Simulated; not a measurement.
**Mn3GaC: which magnetic order is lowest**

Aim: find out whether Mn3GaC carries moments, and which collinear order costs least.

Program: an electronic-structure code. Level of theory: PBEsol; plane-wave spin-polarised DFT, collinear, default PAW files, self-consistent single point. Results are calculated unless marked as measured.

This is a report of a sequence of runs, with most program output left out.

## 1. The structure

The structure is cubic, space group Pm-3m (No. 221). Conventional cell: a = 3.896 Å, b = 3.896 Å, c = 3.896 Å, α = 90.00°, β = 90.00°, γ = 90.00°. Nearest to Mn lie 2 C at 1.95 Å and 8 Mn at 2.75 Å and 4 Ga at 2.75 Å. Ga has 12 Mn at 2.75 Å nearest. Nearest to C lie 6 Mn at 1.95 Å. Farther neighbours are not listed.

Structure file:

```cif
data_structure
_symmetry_space_group_name_H-M 'P 1'
_symmetry_Int_Tables_number 1
_cell_length_a 3.8960
_cell_length_b 3.8960
_cell_length_c 3.8960
_cell_angle_alpha 90.000
_cell_angle_beta 90.000
_cell_angle_gamma 90.000
_cell_volume 59.14
loop_
_atom_site_label
_atom_site_type_symbol
_atom_site_fract_x
_atom_site_fract_y
_atom_site_fract_z
_atom_site_occupancy
Mn1 Mn 0.00000 0.50000 0.50000 1
Mn2 Mn 0.50000 0.00000 0.50000 1
Mn3 Mn 0.50000 0.50000 0.00000 1
Ga4 Ga 0.00000 0.00000 0.00000 1
C5 C 0.50000 0.50000 0.50000 1
```

## 2. Start 1: ferro +++

The density is converged from the given moments; the state reached depends on that start.

All moments start parallel, the simplest order.

input.yaml reads:

```yaml
crystal:
  lattice:
    - [3.896, 0.0, 0.0]
    - [0.0, 3.896, 0.0]
    - [0.0, 0.0, 3.896]
  atoms:
    - { symbol: Mn, position: [0.0, 0.5, 0.5], spin: 3.5 }
    - { symbol: Mn, position: [0.5, 0.0, 0.5], spin: 3.5 }
    - { symbol: Mn, position: [0.5, 0.5, 0.0], spin: 3.5 }
    - { symbol: Ga, position: [0.0, 0.0, 0.0] }
    - { symbol: C, position: [0.5, 0.5, 0.5] }
magnetization:
  spin_polarized: true
kpoints:
  mp_grid: { grid: [10, 10, 10] }
hamiltonian:
  xc: pbesol
scf:
  occupations: { method: fermi_dirac, width: 0.15 }
  lower_state_search: "off"
checkpoint:
  write: ground.run
  compress: false
  write_wavefunctions: false
  write_every: 100000
```

Launch:

```
$ dft run input.yaml --threads 8 --pin off --max-ram 15360MiB --backend cpu --events-out ev --progress --plain --runs-dir out
```

Wall time 3.2 s (8 threads of Arm Neoverse V2, shared host); peak memory 0.56 GiB; 17 s of CPU time.

Site moment by atom:

```csv
atom,site moment (μB)
Mn1,1.58
Mn2,1.58
Mn3,1.58
Ga4,-0.10
C5,-0.14
```

The run ends ferromagnetic, with moments up to 1.58 μB.

## 3. Run 2 (antiferro q=(0,0,1/2) +−+−+−)

Wavevectors q are in fractions of the reciprocal vectors of the first cell as typed.

Now an order with opposed moments, at the same cutoff and smearing.

The cell is doubled to 10 atoms to hold this order.

input.yaml, the sections that differ from step 2:

```yaml
crystal:
  lattice:
    - [3.896, 0.0, 0.0]
    - [0.0, 3.896, 0.0]
    - [0.0, 0.0, 7.792]
  atoms:
    - { symbol: Mn, position: [0.0, 0.5, 0.25], spin: 3.5 }
    - { symbol: Mn, position: [0.0, 0.5, 0.75], spin: -3.5 }
    - { symbol: Mn, position: [0.5, 0.0, 0.25], spin: 3.5 }
    - { symbol: Mn, position: [0.5, 0.0, 0.75], spin: -3.5 }
    - { symbol: Mn, position: [0.5, 0.5, 0.0], spin: 3.5 }
    - { symbol: Mn, position: [0.5, 0.5, 0.5], spin: -3.5 }
    - { symbol: Ga, position: [0.0, 0.0, 0.0] }
    - { symbol: Ga, position: [0.0, 0.0, 0.5] }
    - { symbol: C, position: [0.5, 0.5, 0.25] }
    - { symbol: C, position: [0.5, 0.5, 0.75] }
kpoints:
  mp_grid: { grid: [10, 10, 5] }
# magnetization, hamiltonian, scf, checkpoint: as in step 2
```

The job ended after 15 s (8 threads; peak memory 1.2 GiB).

Site moment by atom:

```csv
atom,site moment (μB)
Mn1,1.63
Mn2,-1.63
Mn3,1.63
Mn4,-1.63
Mn5,1.72
Mn6,-1.72
Ga7,-0.03
Ga8,0.03
C9,-0.08
C10,0.08
```

The run ends antiferromagnetic, with moments up to 1.72 μB, 7.38 meV an atom above the first run in free energy.

## 4. Start 3: antiferro q=(0,0,1/2) +−−++−

A self-consistent run from these starting moments shows which magnetic state they lead to.

This order needs a doubled cell of 10 atoms.

Changes to input.yaml since step 3:

```diff
@@ -8,4 +8,4 @@
     - { symbol: Mn, position: [0.0, 0.5, 0.75], spin: -3.5 }
-    - { symbol: Mn, position: [0.5, 0.0, 0.25], spin: 3.5 }
-    - { symbol: Mn, position: [0.5, 0.0, 0.75], spin: -3.5 }
+    - { symbol: Mn, position: [0.5, 0.0, 0.25], spin: -3.5 }
+    - { symbol: Mn, position: [0.5, 0.0, 0.75], spin: 3.5 }
     - { symbol: Mn, position: [0.5, 0.5, 0.0], spin: 3.5 }
```

Run time: 16 s. Hardware: 8 threads; peak memory 1.2 GiB; 2 min of CPU time.

Site moment by atom:

```csv
atom,site moment (μB)
Mn1,1.85
Mn2,-1.85
Mn3,-1.85
Mn4,1.85
Mn5,1.28
Mn6,-1.28
Ga7,-0.03
Ga8,0.03
C9,0.00
C10,0.00
```

The run ends antiferromagnetic, with moments up to 1.85 μB, 16.7 meV an atom above the first run in free energy.

## 5. Start 4: antiferro q=(0,1/2,1/2) +−+−+−

The cell is doubled to 10 atoms to hold this order.

This run holds the same structure in another cell (b 3.896 → 7.792 Å, c 7.792 → 5.510 Å, α 90.0 → 45.0°).

input.yaml, the sections that differ from step 4:

```yaml
crystal:
  lattice:
    - [3.896, 0.0, 0.0]
    - [0.0, 7.792, 0.0]
    - [0.0, 3.896, 3.896]
  atoms:
    - { symbol: Mn, position: [0.0, 0.0, 0.5], spin: 3.5 }
    - { symbol: Mn, position: [0.0, 0.5, 0.5], spin: -3.5 }
    - { symbol: Mn, position: [0.5, 0.75, 0.5], spin: 3.5 }
    - { symbol: Mn, position: [0.5, 0.25, 0.5], spin: -3.5 }
    - { symbol: Mn, position: [0.5, 0.25, 0.0], spin: 3.5 }
    - { symbol: Mn, position: [0.5, 0.75, 0.0], spin: -3.5 }
    - { symbol: Ga, position: [0.0, 0.0, 0.0] }
    - { symbol: Ga, position: [0.0, 0.5, 0.0] }
    - { symbol: C, position: [0.5, 0.0, 0.5] }
    - { symbol: C, position: [0.5, 0.5, 0.5] }
kpoints:
  mp_grid: { grid: [10, 5, 10] }
# magnetization, hamiltonian, scf, checkpoint: as in step 4
```

Run time: 27 s. Hardware: 8 threads; peak memory 1.6 GiB; 3.6 min of CPU time.

The run ends antiferromagnetic, with moments up to 1.99 μB, 7.16 meV an atom above the first run in free energy.

## 6. Order 5, typed as antiferro q=(1/2,1/2,1/2) +−+−+−

The cell is doubled to 10 atoms to hold this order.

This run holds the same structure in another cell (a 3.896 → 7.792 Å, b 7.792 → 5.510 Å, α 45.0 → 60.0°, β 90.0 → 45.0°, γ 90.0 → 45.0°).

input.yaml, the sections that differ from step 5:

```yaml
crystal:
  lattice:
    - [7.792, 0.0, 0.0]
    - [3.896, 3.896, 0.0]
    - [3.896, 0.0, 3.896]
  atoms:
    - { symbol: Mn, position: [0.5, 0.5, 0.5], spin: 3.5 }
    - { symbol: Mn, position: [0.0, 0.5, 0.5], spin: -3.5 }
    - { symbol: Mn, position: [0.0, 0.0, 0.5], spin: 3.5 }
    - { symbol: Mn, position: [0.5, 0.0, 0.5], spin: -3.5 }
    - { symbol: Mn, position: [0.0, 0.5, 0.0], spin: 3.5 }
    - { symbol: Mn, position: [0.5, 0.5, 0.0], spin: -3.5 }
    - { symbol: Ga, position: [0.0, 0.0, 0.0] }
    - { symbol: Ga, position: [0.5, 0.0, 0.0] }
    - { symbol: C, position: [0.75, 0.5, 0.5] }
    - { symbol: C, position: [0.25, 0.5, 0.5] }
kpoints:
  mp_grid: { grid: [5, 10, 10] }
# magnetization, hamiltonian, scf, checkpoint: as in step 5
```

Run time: 5.7 s. Hardware: 8 threads; peak memory 1.3 GiB.

The run ends antiferromagnetic, with moments up to 1.55 μB, 3.20 meV an atom above the first run in free energy.

## 7. Start 6: ferri ++−

input.yaml, the sections that differ from step 6:

```yaml
crystal:
  lattice:
    - [3.896, 0.0, 0.0]
    - [0.0, 3.896, 0.0]
    - [0.0, 0.0, 3.896]
  atoms:
    - { symbol: Mn, position: [0.0, 0.5, 0.5], spin: 3.5 }
    - { symbol: Mn, position: [0.5, 0.0, 0.5], spin: 3.5 }
    - { symbol: Mn, position: [0.5, 0.5, 0.0], spin: -3.5 }
    - { symbol: Ga, position: [0.0, 0.0, 0.0] }
    - { symbol: C, position: [0.5, 0.5, 0.5] }
kpoints:
  mp_grid: { grid: [10, 10, 10] }
# magnetization, hamiltonian, scf, checkpoint: as in step 6
```

Run time: 6.5 s. Hardware: 8 threads; peak memory 0.76 GiB.

The run ends ferrimagnetic, with moments up to 1.94 μB, 18.0 meV an atom above the first run in free energy.

## 8. The states side by side

Lowest of the starts tried; no proof of the ground state. Ranking, by row:

```csv
typed order,final state,order kept,energy over the lowest (meV an atom),energy (meV a magnetic atom),largest moment (μB),net moment (μB a cell),atoms
ferro +++,ferromagnetic,yes,0,0,1.583,5.179,5
"antiferro q=(1/2,1/2,1/2) +-+-+-",antiferromagnetic,yes,3.201,5.335,1.549,0,10
"antiferro q=(0,1/2,1/2) +-+-+-",antiferromagnetic,yes,7.159,11.93,1.992,0,10
"antiferro q=(0,0,1/2) +-+-+-",antiferromagnetic,yes,7.383,12.3,1.716,0,10
"antiferro q=(0,0,1/2) +--++-",antiferromagnetic,yes,16.7,27.84,1.851,0,10
ferri ++-,ferrimagnetic,yes,17.97,29.94,1.944,0.758,5
```

## 9. Do the couplings give these energies?

Couplings from a run on the lowest state (constrained moments), the nearest shells, then any above a tenth of the largest J:

```csv
pair,distance (Å),mean J (meV),range within the shell (meV)
Mn–Mn,2.75,-5.73,0
Mn–Mn,3.90,-2.15,12
Mn–Mn,4.77,0.605,0
Mn–Mn,5.51,1.58,1.3
Mn–Mn,6.16,0.0194,0
Mn–Mn,6.75,-0.388,0
Mn–Mn,7.29,0.0698,0
Mn–Mn,7.79,0.149,0.051
```

With E = −Σ J e·e over ordered pairs, summed pair by pair out to 8.26 Å, the orders cost (meV a magnetic atom):

```csv
typed order,self-consistent,from the couplings
ferro +++,0.0,0.0
"antiferro q=(1/2,1/2,1/2) +-+-+-",5.3,-62.4
"antiferro q=(0,1/2,1/2) +-+-+-",11.9,-22.2
"antiferro q=(0,0,1/2) +-+-+-",12.3,-1.8
"antiferro q=(0,0,1/2) +--++-",27.8,-37.9
ferri ++-,29.9,-40.4
```

## 10. Outcome

- lowest state found: ferromagnetic (typed ferro +++)
- largest site moment in that state: 1.58 μB
- net moment a cell in that state: 5.18 μB
- next state: antiferromagnetic, 5.33 meV a magnetic atom higher

**Reading.** Of the runs that finished, the ferromagnetic state from the start «ferro +++» lies lowest, with moments up to 1.58 μB, 5.3 meV a magnetic atom below the next, an antiferromagnetic state. A coupling run on the lowest state with moments reads a negative rotation (-195 meV a cell at q = (0.00, 0.00, -0.50) of its cell, a point of a coarse mesh), so another order, collinear or not, may lie lower; for orders in the ranking the self-consistent energies outweigh this reading. The couplings rank the orders otherwise than the self-consistent runs; why was not tested. These are free energies at a smearing of 0.15 eV; extrapolated to zero width the step to the next state is 7.50 meV a magnetic atom.

To bear in mind: Only free energies at a smearing of 0.15 eV are compared; with states at the Fermi level the differences shift at zero width. Only 6 distinct end states were reached, which is no proof of the ground state: further patterns and wavevectors are not in the ranking. The cell is a database entry; whether it is the phase that this substance takes at low temperature was not checked, so the results belong to this structure alone. The program's own search for lower states was off in the run that this rests on.

[Logs and program files are shortened in this print: banners, set-up blocks, solver, clock and traceback lines can be left out without a mark of their own.]

[Logs are printed without paths, hosts, clocks, repeated set-up lines and the standing remarks that a program may print on its own settings, such as how far it seeks lower states.]

[Hosts, paths, dates, database ids (printed as entryN), source tags and the programs' standing remarks are cut or masked in the printed files.]

[Where a cell is said to come from a database of computed structures, the database is the Materials Project.]
